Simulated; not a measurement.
# MgO (Periclase): band edges against volume

How do the gap and the masses of MgO (Periclase) follow its volume? The cell was relaxed beforehand at this level; its volume lies 0.7 % under that of the starting entry.

Program: an electronic-structure code. Level of theory: DFT r2SCAN, scalar-relativistic, plane waves, PAW; PAW set soft_1. Results are calculated unless marked as measured.

The database entry behind the starting cell differs from later determinations by our own check (about 0.1 % long), so it need not match the best structure at ambient conditions.

### 1. Set-up

The structure is cubic, space group Fm-3m (No. 225). Conventional cell: a = 4.208 Å, b = 4.208 Å, c = 4.208 Å, α = 90.00°, β = 90.00°, γ = 90.00°. Nearest to Mg lie 6 O at 2.10 Å. Nearest to O lie 6 Mg at 2.10 Å. Farther neighbours and most contacts between anions are not listed.

### 2. Tighter thresholds

The runs that follow take small differences, which need a base closer to rest than an ordinary relaxation gives.

The input, input.yaml:

```yaml
crystal:
  lattice:
    - [0.0, 2.1037707007, 2.1037707007]
    - [2.1037707007, 0.0, 2.1037707007]
    - [2.1037707007, 2.1037707007, 0.0]
  atoms:
    - { symbol: Mg, position: [0.0, 0.0, 0.0] }
    - { symbol: O, position: [0.5, 0.5, 0.5] }
kpoints:
  mp_grid: { grid: [8, 8, 8] }
hamiltonian:
  xc: r2scan
  pseudopotentials: { kind: paw, paw: { folder: soft_1 } }
scf:
  occupations: { method: fixed }
output:
  forces: true
  stress: true
  eigenvalues: true
basis:
  ecutwfc: 600.0
relax:
  adjacent_minimum: "off"
  f_tol: 0.001
  max_steps: 60
  cell: { stress_tol: 0.01 }
```

Run with:

```console
$ dft run input.yaml --threads 4 --pin off --max-ram 9216MiB --backend cpu --events-out ev --progress --plain --runs-dir out
```

Numbers of over 12 decimals in the logs are rounded to 6 here.

Log:

```text
Engine: dft, x86_64-unknown-linux-gnu
Pseudopotentials: kind: paw
Pseudopotential: Mg, paw, valence charge 10, recommended cutoff 500 eV (meta_gga), soft_1/Mg.paw
Pseudopotential: O, paw, valence charge 6, recommended cutoff 500 eV (meta_gga), soft_1/O.paw
Functional definition: r2SCAN
  parameter k0 = 0.174
  parameter k1 = 0.065
  parameter a1 = 4.9479
[...]
--- Relaxed structure (1 steps of the walk, 1 accepted, 1 SCFs on fresh bases) ---
  F+E_penalty+E_count = -2498.32625947 eV   max|allowed force component| = 3.826e-29 eV/Å   (the final SCF, on the basis selected at the relaxed cell)
  cell:  # Å, volume = 18.6220 Å³
    - [0.0, 2.1037707007, 2.1037707007]
    - [2.1037707007, 0.0, 2.1037707007]
    - [2.1037707007, 2.1037707007, 0.0]
  atoms:
    - { symbol: Mg, position: [0.0, 0.0, 0.0] }
    - { symbol: O, position: [0.500000, 0.500000, 0.500000] }
[key lines of the parts left out:]
SCF converged after 5 iterations
Free energy (F): -2498.326259 eV
Fermi energy:    7.684061 eV
P = ⅓ Tr σ = 0.0019 GPa (0.019 kbar)
```

It took 0.66 s on 4 threads of Intel Xeon 6975P-C (Granite Rapids), shared host; peak memory 0.4 GiB.

Little changed from the start: no atom moved by 0.005 Å and no cell edge by 0.1 %.

Numbers from this step:

```yaml
free_energy: -2498.3263 eV
pressure: 0.001932 GPa
energy_per_atom: -1249.1631 eV
volume_per_atom: 9.311 Å³/atom
vbm_k: 0, 0, 0
cbm_k: 0, 0, 0
gap_on_the_ground_state_mesh: 5.678 eV
direct_gap_on_the_ground_state_mesh: 5.678 eV
```

### 3. Cell, V/V0 = 1

A self-consistent run at this geometry gives its density, potential and energy.

The unstrained member of the series.

Changes to input.yaml since step 2:

```diff
@@ -14,3 +14,3 @@
 scf:
-  occupations: { method: fixed }
+  occupations: { method: gaussian, width: 0.02 }
 output:
@@ -21,6 +21 @@
   ecutwfc: 600.0
-relax:
-  adjacent_minimum: "off"
-  f_tol: 0.001
-  max_steps: 60
-  cell: { stress_tol: 0.01 }
```

Log:

```text
[...]
Crystal: 2 atoms, lattice volume = 18.622 Å³
Basis set: ecut = 600 eV, 609 PW (Γ), exchange–correlation on 96×96×96 points (64 copies of the dense FFT grid, shifted against one another)
Bands: 12, of which v1, the nominal top of the filled ones, is band 8 counted from 1 (7 counted from 0)
Symmetry: 48 space group operations
[...]
k-points: 29 of 512
[...]
--- Band table (eV; the first three rows and the last of 29) ---
  k-point 0: bands = [... 4 lower, -10.5297, 7.6841, 7.6841, 7.6841, 13.3616, 24.5368, 24.5368, 24.5368]
  k-point 1: bands = [... 4 lower, -10.3625, 6.7621, 7.5783, 7.5783, 14.2580, 22.8716, 24.9176, 24.9176]
  k-point 2: bands = [... 4 lower, -9.9311, 5.0537, 7.3339, 7.3339, 15.7343, 21.3534, 25.4901, 25.4901]
  k-point 28: bands = [... 4 lower, -8.9610, 4.7333, 4.7333, 5.9122, 20.4181, 20.4181, 21.1409, 24.4469]
[key lines of the parts left out:]
SCF converged after 7 iterations
Free energy (F): -2498.326259 eV
Fermi energy:    10.522886 eV
P = ⅓ Tr σ = 0.0021 GPa (0.021 kbar)
```

Elapsed: 0.39 s, on 4 threads; peak memory 0.38 GiB; 1.1 s of CPU time.

The pressure is 0.00 GPa.

The run ends at a pressure of 0.00 GPa.

### 4. Band edges, V/V0 = 1

Central differences along 13 directions give the curvature at each extremum. Two step lengths are used, which the caption names.

input.yaml, the sections that differ from step 3:

```yaml
scf:
  occupations: { method: gaussian, width: 0.01 }
  n_extra_bands: 8
output:
  eigenvalues: true
  eigenstates:
    kpoints:
      - [0.0, 0.0, 0.0]
      - [0.0, 0.002678604, 0.002678604]
      - [0.002678604, 0.0, 0.002678604]
      - [0.002678604, 0.002678604, 0.0]
      - [0.001894059, 0.001894059, 0.003788118]
      - [-0.001894059, 0.001894059, 0.0]
      - [0.001894059, 0.003788118, 0.001894059]
      - [-0.001894059, 0.0, 0.001894059]
      [... 98 more points cut here ...]
checkpoint:
  read: start.run
  write: ck
  compress: false
  write_wavefunctions: false
  write_every: 100000
# crystal, kpoints, hamiltonian, basis: as in step 3
```

Log:

```text
[...]
Crystal: 2 atoms, lattice volume = 18.622 Å³
Basis set: ecut = 600 eV, 609 PW (Γ), exchange–correlation on 96×96×96 points (64 copies of the dense FFT grid, shifted against one another)
Bands: 16, of which v1, the nominal top of the filled ones, is band 8 counted from 1 (7 counted from 0)
Symmetry: 48 space group operations
[...]
k-points: 29 of 512
[...]
--- Band table (eV; the first three rows and the last of 29) ---
  k-point 0: bands = [... 4 lower, -10.5298, 7.6841, 7.6841, 7.6841, 13.3616, 24.5368, 24.5368, 24.5368, ... 4 higher]
  k-point 1: bands = [... 4 lower, -10.3625, 6.7620, 7.5782, 7.5782, 14.2580, 22.8716, 24.9176, 24.9176, ... 4 higher]
  k-point 2: bands = [... 4 lower, -9.9311, 5.0537, 7.3338, 7.3338, 15.7343, 21.3534, 25.4901, 25.4901, ... 4 higher]
  k-point 28: bands = [... 4 lower, -8.9611, 4.7333, 4.7333, 5.9121, 20.4180, 20.4180, 21.1409, 24.4469, ... 4 higher]
[key lines of the parts left out:]
SCF converged after 2 iterations
Free energy (F): -2498.326259 eV
Fermi energy:    10.522827 eV
```

Elapsed: 0.58 s, on 4 threads; peak memory 0.34 GiB; 1.8 s of CPU time.

Principal masses from central differences at 0.008 and 0.03 1/Å; none where several bands meet, where no mass tensor could be fitted or where the gap at the point is too small for a parabola. Band extrema:

| band | point | k1 | k2 | k3 | valleys in the zone | degeneracy | E - E_VBM (eV) | direct gap there (eV) | m1 (m_e) | m2 (m_e) | m3 (m_e) | DOS mass of one valley (m_e) | conductivity mass (m_e) | non-parabolicity (1/eV) |
| --- | --- | --- | --- | --- | --- | --- | --- | --- | --- | --- | --- | --- | --- | --- |
| conduction | Γ | 0 | 0 | 0 | 1 | 1 | 5.678 | 5.678 | 0.365 | 0.365 | 0.365 | 0.365 | 0.365 | - |
| valence | Γ | 0 | 0 | 0 | 1 | 3 | 0 | 5.678 | - | - | - | - | - | - |

The gap is 5.678 eV.

### 5. Cell, V/V0 = 0.98

The volume is imposed; shape and ions relax where symmetry leaves them free.

The cell differs from the one that the last finished run ended in (a 2.975 → 2.955 Å, b 2.975 → 2.955 Å, c 2.975 → 2.955 Å).

input.yaml, the sections that differ from step 4:

```yaml
crystal:
  lattice:
    - [0.0, 2.0896510088, 2.0896510088]
    - [2.0896510088, 0.0, 2.0896510088]
    - [2.0896510088, 2.0896510088, 0.0]
  atoms:
    - { symbol: Mg, position: [0.0, 0.0, 0.0] }
    - { symbol: O, position: [0.5, 0.5, 0.5] }
scf:
  occupations: { method: gaussian, width: 0.02 }
output:
  forces: true
  stress: true
  eigenvalues: true
# kpoints, hamiltonian, basis: as in step 4
# checkpoint: removed
```

Log:

```text
[...]
Crystal: 2 atoms, lattice volume = 18.250 Å³
Basis set: ecut = 600 eV, 609 PW (Γ), exchange–correlation on 96×96×96 points (64 copies of the dense FFT grid, shifted against one another)
Bands: 12, of which v1, the nominal top of the filled ones, is band 8 counted from 1 (7 counted from 0)
Symmetry: 48 space group operations
[...]
k-points: 29 of 512
[...]
--- Band table (eV; the first three rows and the last of 29) ---
  k-point 0: bands = [... 4 lower, -10.3846, 7.9336, 7.9336, 7.9336, 13.8194, 24.9055, 24.9055, 24.9055]
  k-point 1: bands = [... 4 lower, -10.2109, 7.0023, 7.8241, 7.8241, 14.7151, 23.2345, 25.2983, 25.2983]
  k-point 2: bands = [... 4 lower, -9.7623, 5.2628, 7.5712, 7.5712, 16.1815, 21.7396, 25.9107, 25.9107]
  k-point 28: bands = [... 4 lower, -8.7539, 4.9195, 4.9195, 6.1235, 20.8123, 20.8123, 21.6474, 24.9802]
[key lines of the parts left out:]
SCF converged after 7 iterations
Free energy (F): -2498.322267 eV
Fermi energy:    10.876570 eV
P = ⅓ Tr σ = 3.5029 GPa (35.029 kbar)
```

Run time: 0.39 s. Hardware: 4 threads; peak memory 0.39 GiB; 1 s of CPU time.

The pressure is 3.50 GPa.

The run ends at a pressure of 3.50 GPa.

### 6. Band edges, V/V0 = 0.98

input.yaml, the sections that differ from step 5:

```yaml
scf:
  occupations: { method: gaussian, width: 0.01 }
  n_extra_bands: 8
output:
  eigenvalues: true
  eigenstates:
    kpoints:
      - [0.0, 0.0, 0.0]
      - [0.0, 0.002660626, 0.002660626]
      - [0.002660626, 0.0, 0.002660626]
      - [0.002660626, 0.002660626, 0.0]
      - [0.001881347, 0.001881347, 0.003762694]
      - [-0.001881347, 0.001881347, 0.0]
      - [0.001881347, 0.003762694, 0.001881347]
      - [-0.001881347, 0.0, 0.001881347]
      [... 98 more points cut here ...]
checkpoint:
  read: start.run
  write: ck
  compress: false
  write_wavefunctions: false
  write_every: 100000
# crystal, kpoints, hamiltonian, basis: as in step 5
```

Log:

```text
[...]
Crystal: 2 atoms, lattice volume = 18.250 Å³
Basis set: ecut = 600 eV, 609 PW (Γ), exchange–correlation on 96×96×96 points (64 copies of the dense FFT grid, shifted against one another)
Bands: 16, of which v1, the nominal top of the filled ones, is band 8 counted from 1 (7 counted from 0)
Symmetry: 48 space group operations
[...]
k-points: 29 of 512
[...]
--- Band table (eV; the first three rows and the last of 29) ---
  k-point 0: bands = [... 4 lower, -10.3846, 7.9336, 7.9336, 7.9336, 13.8194, 24.9055, 24.9055, 24.9055, ... 4 higher]
  k-point 1: bands = [... 4 lower, -10.2110, 7.0023, 7.8240, 7.8240, 14.7151, 23.2345, 25.2983, 25.2983, ... 4 higher]
  k-point 2: bands = [... 4 lower, -9.7624, 5.2627, 7.5712, 7.5712, 16.1815, 21.7395, 25.9107, 25.9107, ... 4 higher]
  k-point 28: bands = [... 4 lower, -8.7539, 4.9194, 4.9194, 6.1235, 20.8123, 20.8123, 21.6474, 24.9801, ... 4 higher]
[key lines of the parts left out:]
SCF converged after 2 iterations
Free energy (F): -2498.322267 eV
Fermi energy:    10.876509 eV
```

Wall time 0.59 s (4 threads); peak memory 0.36 GiB.

Principal masses from central differences at 0.008 and 0.03 1/Å; none where several bands meet, where no mass tensor could be fitted or where the gap at the point is too small for a parabola. Band extrema:

| band | point | k1 | k2 | k3 | valleys in the zone | degeneracy | E - E_VBM (eV) | direct gap there (eV) | m1 (m_e) | m2 (m_e) | m3 (m_e) | DOS mass of one valley (m_e) | conductivity mass (m_e) | non-parabolicity (1/eV) |
| --- | --- | --- | --- | --- | --- | --- | --- | --- | --- | --- | --- | --- | --- | --- |
| conduction | Γ | 0 | 0 | 0 | 1 | 1 | 5.886 | 5.886 | 0.371 | 0.371 | 0.371 | 0.371 | 0.371 | - |
| valence | Γ | 0 | 0 | 0 | 1 | 3 | 0 | 5.886 | - | - | - | - | - | - |

The gap is 5.886 eV, +208 meV against the first member of the series.

### 7. Cell, V/V0 = 1.02

The cell differs from the one that the last finished run ended in (a 2.955 → 2.995 Å, b 2.955 → 2.995 Å, c 2.955 → 2.995 Å).

input.yaml, the sections that differ from step 6:

```yaml
crystal:
  lattice:
    - [0.0, 2.117703363, 2.117703363]
    - [2.117703363, 0.0, 2.117703363]
    - [2.117703363, 2.117703363, 0.0]
  atoms:
    - { symbol: Mg, position: [0.0, 0.0, 0.0] }
    - { symbol: O, position: [0.5, 0.5, 0.5] }
scf:
  occupations: { method: gaussian, width: 0.02 }
output:
  forces: true
  stress: true
  eigenvalues: true
# kpoints, hamiltonian, basis: as in step 6
# checkpoint: removed
```

Log:

```text
[...]
Crystal: 2 atoms, lattice volume = 18.994 Å³
Basis set: ecut = 600 eV, 609 PW (Γ), exchange–correlation on 96×96×96 points (64 copies of the dense FFT grid, shifted against one another)
Bands: 12, of which v1, the nominal top of the filled ones, is band 8 counted from 1 (7 counted from 0)
Symmetry: 48 space group operations
[...]
k-points: 29 of 512
[...]
--- Band table (eV; the first three rows and the last of 29) ---
  k-point 0: bands = [... 4 lower, -10.6692, 7.4448, 7.4448, 7.4448, 12.9231, 24.1803, 24.1803, 24.1803]
  k-point 1: bands = [... 4 lower, -10.5081, 6.5316, 7.3425, 7.3425, 13.8201, 22.5206, 24.5495, 24.5495]
  k-point 2: bands = [... 4 lower, -10.0931, 4.8536, 7.1061, 7.1061, 15.3045, 20.9807, 25.0828, 25.0828]
  k-point 28: bands = [... 4 lower, -9.1597, 4.5551, 4.5551, 5.7095, 20.0373, 20.0373, 20.6531, 23.9335]
[key lines of the parts left out:]
SCF converged after 7 iterations
Free energy (F): -2498.322531 eV
Fermi energy:    10.184010 eV
P = ⅓ Tr σ = -3.1608 GPa (-31.608 kbar)
```

Wall time 0.4 s (4 threads); peak memory 0.38 GiB.

The pressure is -3.16 GPa.

The run ends at a pressure of -3.16 GPa.

### 8. Band edges, V/V0 = 1.02

input.yaml, the sections that differ from step 7:

```yaml
scf:
  occupations: { method: gaussian, width: 0.01 }
  n_extra_bands: 8
output:
  eigenvalues: true
  eigenstates:
    kpoints:
      - [0.0, 0.0, 0.0]
      - [0.0, 0.002696344, 0.002696344]
      - [0.002696344, 0.0, 0.002696344]
      - [0.002696344, 0.002696344, 0.0]
      - [0.001906603, 0.001906603, 0.003813206]
      - [-0.001906603, 0.001906603, 0.0]
      - [0.001906603, 0.003813206, 0.001906603]
      - [-0.001906603, 0.0, 0.001906603]
      [... 98 more points cut here ...]
checkpoint:
  read: start.run
  write: ck
  compress: false
  write_wavefunctions: false
  write_every: 100000
# crystal, kpoints, hamiltonian, basis: as in step 7
```

Log:

```text
[...]
Crystal: 2 atoms, lattice volume = 18.994 Å³
Basis set: ecut = 600 eV, 609 PW (Γ), exchange–correlation on 96×96×96 points (64 copies of the dense FFT grid, shifted against one another)
Bands: 16, of which v1, the nominal top of the filled ones, is band 8 counted from 1 (7 counted from 0)
Symmetry: 48 space group operations
[...]
k-points: 29 of 512
[...]
--- Band table (eV; the first three rows and the last of 29) ---
  k-point 0: bands = [... 4 lower, -10.6693, 7.4447, 7.4447, 7.4447, 12.9231, 24.1803, 24.1803, 24.1803, ... 4 higher]
  k-point 1: bands = [... 4 lower, -10.5082, 6.5315, 7.3424, 7.3424, 13.8200, 22.5206, 24.5494, 24.5494, ... 4 higher]
  k-point 2: bands = [... 4 lower, -10.0932, 4.8535, 7.1060, 7.1060, 15.3045, 20.9807, 25.0828, 25.0828, ... 4 higher]
  k-point 28: bands = [... 4 lower, -9.1598, 4.5550, 4.5550, 5.7094, 20.0372, 20.0372, 20.6530, 23.9335, ... 4 higher]
[key lines of the parts left out:]
SCF converged after 2 iterations
Free energy (F): -2498.322531 eV
Fermi energy:    10.183889 eV
```

It took 0.6 s on 4 threads; peak memory 0.36 GiB.

Principal masses from central differences at 0.008 and 0.03 1/Å; none where several bands meet, where no mass tensor could be fitted or where the gap at the point is too small for a parabola. Band extrema:

| band | point | k1 | k2 | k3 | valleys in the zone | degeneracy | E - E_VBM (eV) | direct gap there (eV) | m1 (m_e) | m2 (m_e) | m3 (m_e) | DOS mass of one valley (m_e) | conductivity mass (m_e) | non-parabolicity (1/eV) |
| --- | --- | --- | --- | --- | --- | --- | --- | --- | --- | --- | --- | --- | --- | --- |
| conduction | Γ | 0 | 0 | 0 | 1 | 1 | 5.478 | 5.478 | 0.359 | 0.359 | 0.359 | 0.359 | 0.359 | - |
| valence | Γ | 0 | 0 | 0 | 1 | 3 | 0 | 5.478 | - | - | - | - | - | - |

The gap is 5.478 eV, -199 meV against the first member of the series.

### 9. Cell, V/V0 = 0.96

The cell differs from the one that the last finished run ended in (a 2.995 → 2.935 Å, b 2.995 → 2.935 Å, c 2.995 → 2.935 Å).

input.yaml, the sections that differ from step 8:

```yaml
crystal:
  lattice:
    - [0.0, 2.0753378815, 2.0753378815]
    - [2.0753378815, 0.0, 2.0753378815]
    - [2.0753378815, 2.0753378815, 0.0]
  atoms:
    - { symbol: Mg, position: [0.0, 0.0, 0.0] }
    - { symbol: O, position: [0.5, 0.5, 0.5] }
scf:
  occupations: { method: gaussian, width: 0.02 }
output:
  forces: true
  stress: true
  eigenvalues: true
# kpoints, hamiltonian, basis: as in step 8
# checkpoint: removed
```

Log:

```text
[...]
Crystal: 2 atoms, lattice volume = 17.877 Å³
Basis set: ecut = 600 eV, 609 PW (Γ), exchange–correlation on 96×96×96 points (64 copies of the dense FFT grid, shifted against one another)
Bands: 12, of which v1, the nominal top of the filled ones, is band 8 counted from 1 (7 counted from 0)
Symmetry: 48 space group operations
[...]
k-points: 29 of 512
[...]
--- Band table (eV; the first three rows and the last of 29) ---
  k-point 0: bands = [... 4 lower, -10.2335, 8.1940, 8.1940, 8.1940, 14.2977, 25.2871, 25.2871, 25.2871]
  k-point 1: bands = [... 4 lower, -10.0531, 7.2531, 8.0806, 8.0806, 15.1926, 23.6099, 25.6922, 25.6922]
  k-point 2: bands = [... 4 lower, -9.5864, 5.4811, 7.8188, 7.8188, 16.6472, 22.1400, 26.3453, 26.3453]
  k-point 28: bands = [... 4 lower, -8.5378, 5.1141, 5.1141, 6.3441, 21.2207, 21.2207, 22.1736, 25.5349]
[key lines of the parts left out:]
SCF converged after 7 iterations
Free energy (F): -2498.309684 eV
Fermi energy:    11.245926 eV
P = ⅓ Tr σ = 7.3784 GPa (73.784 kbar)
```

It took 0.4 s on 4 threads; peak memory 0.39 GiB; 1.1 s of CPU time.

The pressure is 7.38 GPa.

The run ends at a pressure of 7.38 GPa.

### 10. Band edges, V/V0 = 0.96

input.yaml, the sections that differ from step 9:

```yaml
scf:
  occupations: { method: gaussian, width: 0.01 }
  n_extra_bands: 8
output:
  eigenvalues: true
  eigenstates:
    kpoints:
      - [0.0, 0.0, 0.0]
      - [0.0, 0.002642402, 0.002642402]
      - [0.002642402, 0.0, 0.002642402]
      - [0.002642402, 0.002642402, 0.0]
      - [0.001868461, 0.001868461, 0.003736921]
      - [-0.001868461, 0.001868461, 0.0]
      - [0.001868461, 0.003736921, 0.001868461]
      - [-0.001868461, 0.0, 0.001868461]
      [... 98 more points cut here ...]
checkpoint:
  read: start.run
  write: ck
  compress: false
  write_wavefunctions: false
  write_every: 100000
# crystal, kpoints, hamiltonian, basis: as in step 9
```

Log:

```text
[...]
Crystal: 2 atoms, lattice volume = 17.877 Å³
Basis set: ecut = 600 eV, 609 PW (Γ), exchange–correlation on 96×96×96 points (64 copies of the dense FFT grid, shifted against one another)
Bands: 16, of which v1, the nominal top of the filled ones, is band 8 counted from 1 (7 counted from 0)
Symmetry: 48 space group operations
[...]
k-points: 29 of 512
[...]
--- Band table (eV; the first three rows and the last of 29) ---
  k-point 0: bands = [... 4 lower, -10.2336, 8.1940, 8.1940, 8.1940, 14.2977, 25.2871, 25.2871, 25.2871, ... 4 higher]
  k-point 1: bands = [... 4 lower, -10.0531, 7.2530, 8.0805, 8.0805, 15.1926, 23.6099, 25.6921, 25.6921, ... 4 higher]
  k-point 2: bands = [... 4 lower, -9.5865, 5.4811, 7.8187, 7.8187, 16.6472, 22.1400, 26.3453, 26.3453, ... 4 higher]
  k-point 28: bands = [... 4 lower, -8.5378, 5.1141, 5.1141, 6.3441, 21.2207, 21.2207, 22.1736, 25.5349, ... 4 higher]
[key lines of the parts left out:]
SCF converged after 2 iterations
Free energy (F): -2498.309684 eV
Fermi energy:    11.245869 eV
```

The job ended after 0.59 s (4 threads; peak memory 0.36 GiB; 1.8 s of CPU time).

Principal masses from central differences at 0.008 and 0.03 1/Å; none where several bands meet, where no mass tensor could be fitted or where the gap at the point is too small for a parabola. Band extrema:

| band | point | k1 | k2 | k3 | valleys in the zone | degeneracy | E - E_VBM (eV) | direct gap there (eV) | m1 (m_e) | m2 (m_e) | m3 (m_e) | DOS mass of one valley (m_e) | conductivity mass (m_e) | non-parabolicity (1/eV) |
| --- | --- | --- | --- | --- | --- | --- | --- | --- | --- | --- | --- | --- | --- | --- |
| conduction | Γ | 0 | 0 | 0 | 1 | 1 | 6.104 | 6.104 | 0.377 | 0.377 | 0.377 | 0.377 | 0.377 | - |
| valence | Γ | 0 | 0 | 0 | 1 | 3 | 0 | 6.104 | - | - | - | - | - | - |

The gap is 6.104 eV, +426 meV against the first member of the series.

(Part 1 of 3 ends here.)

[Launcher and loader lines and one remark on files are left out of these logs.]

[Logs are printed without paths, hosts, clocks, repeated set-up lines and the standing remarks that a program may print on its own settings, such as how far it seeks lower states.]

[Hosts, paths, dates, database ids (printed as entryN), source tags and the programs' standing remarks are cut or masked in the printed files.]
